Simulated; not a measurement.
# CaAl2Ge2 with Si on a Ge site: unfolded bands, part 2 of 2

How much of the parent's band structure survives the defect in CaAl2Ge2 with Si on a Ge site?

DFT, r2SCAN, plane-wave PAW, default files, scalar-relativistic.

So far. Step 2 (The host crystal): The DOS rests on a finite mesh, so a small value at the Fermi level is uncertain. At the Fermi level the DOS is 0.14 states/eV a cell, a small value.

**4. Unfolding onto the small cell**

The supercell folds the bands of 4 small cells together. Projecting each state on the small cell's wave vectors undoes that and gives the initial-state part of what angle-resolved photoemission maps, without matrix elements.

Contents of input.yaml:

```yaml
crystal:
  lattice:
    - [-2.08795, 3.6164354837, -7.1767]
    - [-2.08795, 3.6164354837, 7.1767]
    - [8.3518, 0.0, 0.0]
  atoms:
    - { symbol: Ge, position: [0.7977982598, 0.5355614302, 0.33335969] }
    - { symbol: Ge, position: [0.2979584712, 0.0356519502, 0.3336104214] }
    - { symbol: Ge, position: [0.7978081228, 0.5350076639, 0.8331916224] }
    - { symbol: Ge, position: [0.2981839585, 0.0353834996, 0.8331916224] }
    - { symbol: Ge, position: [0.2022904639, 0.4645511564, 0.1666145325] }
    - { symbol: Ge, position: [0.7020633761, 0.9643240686, 0.1666145325] }
    - { symbol: Ge, position: [0.2022912631, 0.4644945403, 0.6667858034] }
    - { symbol: Si, position: [0.6999416907, 0.9666901351, 0.6666318258] }
    - { symbol: Ca, position: [-0.0007932009, -0.0003801892, -0.0011733901] }
    - { symbol: Ca, position: [0.5000631209, 0.4998383219, -9.85572e-05] }
    - { symbol: Ca, position: [-0.0007546687, -0.000219408, 0.5006360112] }
    - { symbol: Ca, position: [0.5008554191, 0.5013906798, 0.5006360112] }
    - { symbol: Al, position: [0.9806631606, 0.3526798897, 0.3333430503] }
    - { symbol: Al, position: [0.4819310953, 0.8533913811, 0.3353224764] }
    - { symbol: Al, position: [0.979045631, 0.3503015566, 0.8323194463] }
    - { symbol: Al, position: [0.4820178897, 0.8532738153, 0.8323194463] }
    - { symbol: Al, position: [0.0194620321, 0.6472497622, 0.1667281125] }
    - { symbol: Al, position: [0.5194783503, 0.1472660804, 0.1667281125] }
    - { symbol: Al, position: [0.0194800066, 0.6471342606, 0.6666142672] }
    - { symbol: Al, position: [0.5202155573, 0.1464094052, 0.6666249624] }
kpoints:
  mp_grid: { grid: [6, 6, 6] }
scf:
  occupations: { method: fermi_dirac, width: 0.05 }
  n_extra_bands: 22
hamiltonian:
  xc: r2scan
  pseudopotentials: { kind: paw }
output:
  forces: true
  stress: true
  dos:
    projected:
      site_lists:
        Ge: [0, 1, 2, 3, 4, 5, 6]
        Si: [7]
        Ca: [8, 9, 10, 11]
        Al: [12, 13, 14, 15, 16, 17, 18, 19]
    de: 0.05
    e_range: [-30, 12]
    method: { smearing: { sigma: 0.1, scheme: gaussian } }
  eigenstates:
    kpoints:
      - [0.0, 0.0, 0.0]
      - [0.0, 0.0, 0.1]
      - [0.0, 0.0, 0.2]
      - [0.0, 0.0, 0.3]
      - [0.0, 0.0, 0.4]
      - [0.0, 0.0, 0.5]
      # [... 36 more points ...]
      - [-0.2222225, -0.2222225, -0.27777833]
      - [-0.166667, -0.166667, -0.333334]
    e_range: [-9.0, 4.0]
    unfold: { supercell_matrix: [[0, 1, -1], [0, 1, 1], [2, 0, 0]] }
```

Run with:

```bash
> dft run input.yaml --threads 2 --pin off --max-ram 6144MiB --backend cpu --events-out ev --progress --plain --runs-dir out
```

It took 13 min on 2 threads of Arm Neoverse V1, shared host; peak memory 3.7 GiB; 25 min of CPU time.

Numbers from this step:

| Quantity | Value |
| --- | --- |
| pressure | -0.5702 GPa |
| share of occupied states in no projected shell | 0.0085 of the occupied states in the window |
| DOS at the Fermi level | 1.492 states/eV/cell |

A(k,E), total over k along the path and E. Zero: Fermi level.

Ten even steps from '0' (0.01 eV⁻¹) to '9' (5.59 eV⁻¹), each cell a mean:
```
987542222334446798213533322221
533322322202433356665221122100
331000002121023432121023122222
222000000000000121002222323432
210210010000000022221012343000
530012210000000255200000000000
234100000000002323442100000000
011321000000022201233122221000
422022220000121134534212333221
123212112102212220112541001224
010222322463112100022123332210
001111232212121000000102222122
001022111000211000000110000101
000100001101211000022231000021
000222000122231000100011000001
112111222222111111000001100011
110011011232100010000001222334
000001221000000000000000122110
000000000000000000000000000000
000000000000000000000000000000
000000000000000000000000000000
000000000000100000000000000000
```
Columns: k along the path (Å⁻¹) from 0 to 4.18 (not evenly spaced); rows upwards: E (eV) from -8.7 to 3.02.

Peaks of A(k,E) at the labelled points: for each region the eleven nearest the zero at most, each over 6 % of that point's highest, and the highest may be left out; weight and spread sum the levels within three half widths or 0.3 eV, so near peaks share levels. Peaks of the spectral function:

```tsv
point	weight on	E (eV)	A (1/eV)	weight near the peak	rms spread of levels (eV)
Γ	total	-5.58	2.09	1	0.037
Γ	total	-1.56	4.265	1.999	0.03
Γ	total	0.14	4.87	2.995	0.141
Γ	total	0.84	2.461	1.001	0.042
Γ	total	1.64	2.495	1.005	0.038
Γ	total	2.38	4.835	3.013	0.184
Γ	total	3.02	8.634	4.988	0.124
M	total	-8.66	0.567	0.259	0
M	total	-6.22	2.142	0.999	0.021
M	total	-5.14	2.173	0.994	0.033
M	total	-3.32	2.344	0.998	0
M	total	-2.74	2.625	1.998	0.175
M	total	-2.4	2.577	1.998	0.175
M	total	-1.44	2.215	1.003	0.025
M	total	-0.04	2.154	0.994	0.018
M	total	2.28	2.412	1.885	0.17
M	total	2.6	2.295	2.008	0.194
K	total	-5.58	4.171	1.991	0.028
K	total	-4.76	2.263	1.003	0.028
K	total	-2.66	6.102	2.996	0.034
K	total	1.74	2.102	1.002	0.07
A	total	-4.14	2.153	0.995	0
A	total	-2.56	2.217	1.003	0.021
A	total	-1.24	4.39	1.997	0.031
A	total	-0.56	4.488	1.995	0
A	total	0.6	2.25	0.997	0.024
A	total	2.14	6.047	2.984	0.057
L	total	-6.24	2.273	1	0.02
L	total	-5.74	2.301	0.993	0
L	total	-2.8	4.049	1.999	0.041
L	total	-1.28	3.908	1.998	0.051
L	total	0.66	3.586	1.988	0.07
L	total	1.5	2.351	0.989	0
L	total	2.26	2.172	1.015	0.079
L	total	2.96	2.238	1.007	0.043
H	total	-5.78	4.137	1.993	0.027
H	total	-4.5	2.216	1.006	0.037
H	total	-3.3	2.226	1.001	0.012
H	total	-1.96	4.279	1.997	0.016
H	total	1.48	4.155	1.992	0.036
```

The DOS has structure finer than the step of the table below, so its rows give means over 1 eV, whole bins alone (the curve runs from -26.4 to 2.73 eV). Peaks (eV: height): total -24.6: 305, -23.2: 105; Ge 4p -5.1: 4.11, -2.7: 6.46, -2.2: 6.96, -1.5: 9.78; Al 3p -9.1: 4.28, -3.0: 4.72, 1.5: 4.06, 2.2: 3.94; Ge 4s -9.9: 4.13, -9.5: 4.04, -9.1: 8.16, -4.7: 1.39; Al 3s -5.9: 3.03, -5.6: 2.44, -5.1: 2.03, 1.5: 3.05.

* holds the states left over by the projection beside any projected weight of its own. DOS against E, zero at the Fermi level; means over each step; 7 of 12 lines; values in states/eV/cell:

```tsv
E (eV)	total	Ge 4p	Al 3p	Ge 4s	Al 3s	Si 3p	Ca 3d*
-25	43.7	8.3e-4	0.0200	8.9e-5	0.00868	1.1e-4	0
-24	26.3	6.1e-4	0.0115	7.9e-5	0.00436	8.6e-5	0
-23	24.0	0.155	0.0712	0.0191	0.00547	0.0200	0
-22	0	0	0	0	0	0	0
-21	0	0	0	0	0	0	0
-20	0	0	0	0	0	0	0
-19	0	0	0	0	0	0	0
-18	0	0	0	0	0	0	0
-17	0	0	0	0	0	0	0
-16	0	0	0	0	0	0	0
-15	0	0	0	0	0	0	0
-14	0	0	0	0	0	0	0
-13	0	0	0	0	0	0	0
-12	0.169	0.00823	0.00826	0.0632	0.0595	0.00106	4.2e-4
-11	3.01	0.200	0.481	1.16	0.866	0.0261	0.00934
-10	5.64	0.261	1.55	2.58	0.864	0.0389	0.0213
-9	7.11	0.0860	2.31	3.57	0.246	0.0138	0.0388
-8	0.0643	7.3e-4	0.0221	0.0172	0.00180	1.8e-4	4.1e-4
-7	4.6e-4	1.9e-4	6.8e-5	1.6e-5	1.4e-4	3.6e-5	0
-6	5.34	2.25	0.645	0.192	1.75	0.342	0.0434
-5	7.66	3.18	1.06	0.996	1.47	0.458	0.0859
-4	5.08	2.06	1.68	0.341	0.435	0.312	0.0569
-3	10.8	5.16	3.83	0.300	0.366	0.753	0.188
-2	10.5	6.01	2.45	0.238	0.218	0.870	0.409
-1	7.66	5.19	1.07	0.0936	0.0691	0.677	0.419
0	1.67	0.747	0.310	0.0725	0.199	0.0968	0.231
1	6.09	0.573	1.86	0.406	1.35	0.0842	1.62
2	11.9	1.67	3.28	0.566	1.71	0.252	3.81
```

Simulated valence spectra by photon energy, shown to 13 eV, since a deeper line would dwarf them at some energies; the 100 % can be that line's tail at the edge; this run's widths, added to any smearing of the DOS itself: Gaussian 0.2 eV, Lorentzian 0.1 eV plus 0.05 an eV of depth. The intensity by binding energy, zero at the Fermi level; values in % of the maximum within 13 eV:

```tsv
binding energy (eV)	21.2 eV	100 eV	1253.6 eV	1486.7 eV	8047.8 eV
-1.0	1.06	5.28	3.11	2.86	0.901
-0.5	1.77	6.15	3.89	3.62	1.25
0.0	9.43	14.1	10.5	10.3	4.38
0.5	33.1	33.4	31.8	31.6	13.4
1.0	59.7	58.4	57.6	57.4	25.0
1.5	99.1	99.2	99.2	99.2	44.8
2.0	69.0	80.3	75.5	75.3	35.5
2.5	54.0	71.0	64.5	64.3	30.4
3.0	59.3	83.9	75.2	74.9	36.2
3.5	33.9	53.0	47.8	47.6	23.4
4.0	25.7	47.0	43.4	43.4	24.5
4.5	30.1	56.8	59.9	60.7	40.7
5.0	34.8	63.1	71.5	72.6	48.2
5.5	32.7	59.5	65.5	66.1	39.8
6.0	26.5	50.8	51.9	51.9	27.6
6.5	7.73	21.7	19.0	18.7	10.0
7.0	2.70	14.8	11.1	10.7	6.23
7.5	1.75	15.2	11.3	11.0	7.42
8.0	1.76	19.8	16.3	16.3	13.2
8.5	3.71	42.2	41.0	42.3	40.4
9.0	5.57	70.8	81.1	85.4	94.1
9.5	5.93	68.6	78.8	82.9	90.3
10.0	5.85	59.0	64.7	67.5	69.8
10.5	4.70	46.5	47.7	49.2	47.5
11.0	3.29	39.9	39.0	39.9	36.2
11.5	-	30.8	26.8	26.8	22.0
12.0	-	22.8	15.3	14.5	8.91
12.5	-	21.3	12.2	11.1	4.89
```

Maxima picked by a test of local sharpness, so broad peaks and shoulders can be missing; peaks within 0.45 eV of a curve's cut are left out. Valence peaks, by row:

```tsv
photon energy (eV)	binding energy (eV)	height (% of the maximum within 13 eV)	main shell	its share (%)
21.2	9.75	6.166	Ge 4p	33
21.2	5.1	35.15	Ge 4p	77.1
21.2	2.8	62.96	Ge 4p	76.44
21.2	1.5	100	Ge 4p	71.64
100	24.5	5350	Ge 3d	97.92
100	9.1	72.57	Ge 4s	45.84
100	5.1	63.59	Al 3s	25.73
100	2.85	86.85	Al 3p	36.63
100	2.15	81.26	Al 3p	27.95
100	1.5	100	Ca 3d*	28.18
1254	24.5	2266	Ge 3d	96.2
1254	9.15	84.89	Ge 4s	78.94
1254	5.1	72.1	Ge 4p	43.39
1254	2.85	77.95	Ge 4p	71.11
1254	1.5	100	Ge 4p	82.68
1487	24.5	1898	Ge 3d	95.81
1487	9.15	89.52	Ge 4s	81.2
1487	5.1	73.15	Ge 4p	43.25
1487	2.85	77.7	Ge 4p	72.13
1487	1.5	100	Ge 4p	83.6
8048	24.5	140.9	Ge 3d	88.62
8048	23.35	105.6	Ca 3p	69.5
8048	9.15	100	Ge 4s	93.61
8048	5	48.29	Ge 4s	51.23
8048	2.85	37.62	Ge 4p	63.64
8048	1.5	45.17	Ge 4p	79.07
```

Shapes are the site's partial DOS without matrix elements, which overweights lines from ligand s bands. Table of intensity by emission energy less the core level's binding energy, zero at the Fermi level; read off at these points; 7 of 15 lines; values in % of the unpolarised maximum:

```tsv
emission energy less the core level's binding energy (eV)	Ge K-beta valence	Ge K-beta valence, E along x	Ge K-beta valence, E along y	Ge K-beta valence, E along z	Ge L3-N1	Si K-beta	Si K-beta, E along x
-26.0	0.625	0.602	0.602	0.669	0.321	0.166	0.157
-25.0	0.828	0.791	0.791	0.902	0.395	0.272	0.254
-24.0	1.17	1.10	1.10	1.29	0.546	0.620	0.567
-23.0	1.35	1.28	1.28	1.49	0.678	0.944	0.864
-22.0	1.14	1.09	1.09	1.24	0.611	0.433	0.404
-21.0	0.981	0.952	0.951	1.04	0.638	0.263	0.250
-20.0	0.958	0.936	0.936	1.00	0.734	0.225	0.218
-19.0	1.01	0.994	0.994	1.05	0.884	0.226	0.221
-18.0	1.12	1.10	1.10	1.16	1.10	0.245	0.241
-17.0	1.28	1.26	1.26	1.32	1.41	0.278	0.273
-16.0	1.50	1.47	1.47	1.54	1.90	0.326	0.320
-15.0	1.80	1.77	1.77	1.87	2.70	0.396	0.387
-14.0	2.25	2.20	2.20	2.36	4.20	0.506	0.490
-13.0	2.97	2.86	2.86	3.19	7.62	0.712	0.670
-12.0	4.26	4.02	4.02	4.76	18.5	1.33	1.14
-11.0	6.20	5.91	5.91	6.77	45.9	3.09	2.66
-10.0	7.88	7.91	7.91	7.83	83.6	4.22	4.04
-9.0	9.32	9.68	9.68	8.59	91.5	3.32	3.18
-8.0	12.8	13.6	13.6	11.2	31.9	3.44	3.60
-7.0	22.5	24.5	24.5	18.6	14.0	7.95	9.28
-6.0	42.0	45.4	45.4	35.3	16.8	34.4	42.0
-5.0	57.8	58.3	58.3	56.7	29.2	47.4	46.9
-4.0	68.4	67.7	67.7	69.8	19.3	44.7	43.5
-3.0	88.0	86.8	86.8	90.4	13.5	77.0	77.9
-2.2	98.9	93.8	93.8	109	11.5	86.8	82.9
-2.0	99.9	93.5	93.5	113	10.9	91.9	83.1
-1.9	100.0	92.9	92.9	114	10.6	94.7	83.3
-1.7	99.1	91.1	91.1	115	9.83	99.1	83.6
-1.0	82.6	75.4	75.4	97.0	5.98	71.3	62.6
0.0	43.3	40.5	40.5	48.8	2.57	17.9	16.9
1.0	20.3	19.1	19.1	22.6	1.40	4.34	4.04
```

Window up to 2.7 eV. Shell moments, by row:

```tsv
element	shell	occupied states an atom	centre of occupied part (eV)	rms width of occupied part (eV)	centre up to the window's top (eV)	rms width up to the window's top (eV)
Al	3s	0.7988	-6.69	2.939	-3.647	4.663
Al	3p	1.911	-5.065	3.49	-3.015	4.307
Ca	4s	0.3445	-5.983	3.835	-2.975	4.939
Ca	3p	5.929	-23.22	0.1076	-23.22	0.1076
Ca	4p	0.05522	-5.175	3.053	-4.547	3.521
Ge	4s	1.37	-8.456	2.581	-7.296	4.051
Ge	4p	3.603	-3.159	2.503	-2.637	2.833
Ge	3d	9.995	-24.52	0.3278	-24.52	0.4706
Si	3s	1.284	-7.767	2.528	-6.686	3.843
Si	3p	3.597	-3.21	2.446	-2.655	2.813
Ca	3d*	0.3358	-2.522	2.139	1.191	1.918
```

Recipe: projected DOS times atomic cross section and asymmetry factor (unpolarised light, 54.7° from the beam), occupied states only, Fermi edge at 20 K, a Lorentzian width of 0.1 eV growing by 0.05 eV per eV of binding energy, and a resolution of 0.2 eV. Curves are cut 10 eV under the photon energy, above any shell that the free atom's threshold puts out of reach, or at the lower edge of the window: 11.2 eV at 21.2 eV, 26.4 eV at 100 eV, 26.4 eV at 1253.6 eV, 26.4 eV at 1486.7 eV and 26.4 eV at 8047.8 eV. A star in tables and legends marks shells that hold the states left over by the projection (0.9 % of the filled ones), a stand-in for orbitals that the files don't project on. Matrix elements of the solid and inelastic losses aren't modelled, nor non-dipole terms, which matter above 3 keV.

Share of each shell in the spectrum's area (%), by photon energy:

```tsv
shell	21.2 eV	100 eV	1253.6 eV	1486.7 eV	8047.8 eV
Al 3s	3.6	0.6	1.1	1.3	4.1
Al 3p	4.1	1.0	0.3	0.3	0.2
Ca 3p	0.0	8.6	14.0	14.9	18.0
Ge 4s	0.1	0.8	3.2	4.0	31.4
Ge 4p	71.8	0.7	4.4	5.2	13.4
Ge 3d	0.0	87.2	76.3	73.6	30.6
Si 3p	2.1	0.4	0.2	0.2	0.1
Ca 3d*	17.3	0.5	0.0	0.0	0.0
```

Cross sections used, in Mb an electron:

```tsv
shell	21.2 eV	100 eV	1253.6 eV	1486.7 eV	8047.8 eV
Al 3s	0.15	0.053	5.1e-4	3.5e-4	4.3e-6
Al 3p	0.070	0.040	6.9e-5	4.0e-5	1.0e-7
Ca 3p	-	0.22	0.0018	0.0011	5.2e-6
Ge 4s	0.0022	0.047	0.0010	7.4e-4	2.2e-5
Ge 4p	0.73	0.016	5.3e-4	3.6e-4	3.5e-6
Ge 3d	-	0.77	0.0034	0.0019	3.0e-6
Si 3p	0.15	0.070	1.5e-4	8.8e-5	2.4e-7
Ca 3d*	3.3	0.23	6.2e-5	3.2e-5	2.4e-8
```

States with weight above 0.08 nearest the zero at Γ of the zone, within the window kept, -9.0 to 3.0 eV (levels that the program groups as degenerate share a row):

```tsv
E (eV)	weight, total
-1.55	0.97
-1.55	0.99
-0.15	0.97
0.15	1.00
0.15	1.00
0.85	0.91
1.51	0.10
1.63	0.90
2.19	0.10
2.23	0.17
```

States with weight above 0.08 nearest the zero at M of the zone, within the window kept, -9.0 to 3.0 eV (levels that the program groups as degenerate share a row):

```tsv
E (eV)	weight, total
-6.20	0.54
-5.15	0.99
-3.33	1.00
-2.74	0.92
-2.40	1.00
-1.43	0.96
-0.04	0.97
2.23	0.46
2.29	0.50
2.60	0.85
```

States with weight above 0.08 nearest the zero at K of the zone, within the window kept, -9.0 to 3.0 eV (levels that the program groups as degenerate share a row):

```tsv
E (eV)	weight, total
-5.54	0.99
-4.78	0.34
-4.76	0.60
-2.71	0.97
-2.66	0.50
-2.66	0.59
-2.64	0.49
-2.63	0.41
1.75	0.94
2.98	0.24
```

States with weight above 0.08 nearest the zero at A of the zone, within the window kept, -9.0 to 3.0 eV (levels that the program groups as degenerate share a row):

```tsv
E (eV)	weight, total
-1.26	0.52
-1.24	0.97
-1.22	0.47
-0.55	1.00
-0.55	1.00
0.59	0.14
0.61	0.82
2.11	0.86
2.12	0.97
2.15	0.93
```

The largest force component on a free atom is 0.035 eV/Å, a little over the usual target of 0.03 eV/Å. At the Fermi level the DOS is 1.49 states/eV a cell.

**5. Summary of results**

```yaml
least_gap_of_the_main_run_on_its_meshes_and_path: under 0.05 eV or none
weight_of_the_stored_levels_near_the_edges_6_ev_each_way_at_most_held_by_levels_of_under_half_a_state: 13 %, in 7.9 levels a point
strongest_listed_peak_within_13_ev_of_the_zero_at_1486p7_ev: 1.5 eV binding, mostly Ge 4p
strongest_listed_peak_within_13_ev_of_the_zero_at_21p2_ev: 1.5 eV binding, mostly Ge 4p
```

What this shows: In CaAl2Ge2 with Si on a Ge site, 79 % of the unfolded weight of the stored levels near the edges (6 eV each way at most) lies in levels of weight 0.8 or more, which follow one band of the small cell, and 13 % in levels under 0.5; close or degenerate levels can share a band's weight without a visible splitting, and the cell has no clear gap on its mesh. At 21.2 eV the valence spectrum has its highest listed peaks within 10.8 eV at 1.5 eV (Ge 4p), 2.8 eV (Ge 4p) and 5.1 eV (Ge 4p). At 1486.7 eV the valence spectrum has its highest listed peaks within 13 eV at 1.5 eV (Ge 4p), 2.9 eV (Ge 4p), 5.1 eV (mixed, Ge 4p leading) and 9.2 eV (Ge 4s), and the deeper Ge 3d line at 24.5 eV is higher still (without the spin–orbit splitting that a measurement shows). The shell named is the one with most of the intensity, cross sections included, not always the one with most states there. In the main run, from 1486.7 eV towards hard X-rays the Ge 4s share grows by 27 points, as its cross section falls more slowly with photon energy than those of the shells it gains on. Semilocal functionals put filled localised shells such as Ge 3d too near the top of the filled states. Point labels of the unfolded spectra are those of the small cell's ideal zone; band tables of other cells use their own zones, and a strained cell shifts the points a little. One cell of 20 atoms and one direction of each star were sampled; over many such cells the split levels would merge into broadened bands.

[Logs are printed without paths, hosts, clocks, repeated set-up lines and the standing remarks that a program may print on its own settings, such as how far it seeks lower states.]

[Hosts, paths, dates, database ids (printed as entryN), source tags and the programs' standing remarks are cut or masked in the printed files.]

[Maps of the electrostatic potential energy from the program leave out the sawtooth potential of an applied field or a dipole correction, so their vacuum need not be flat; work functions include it.]
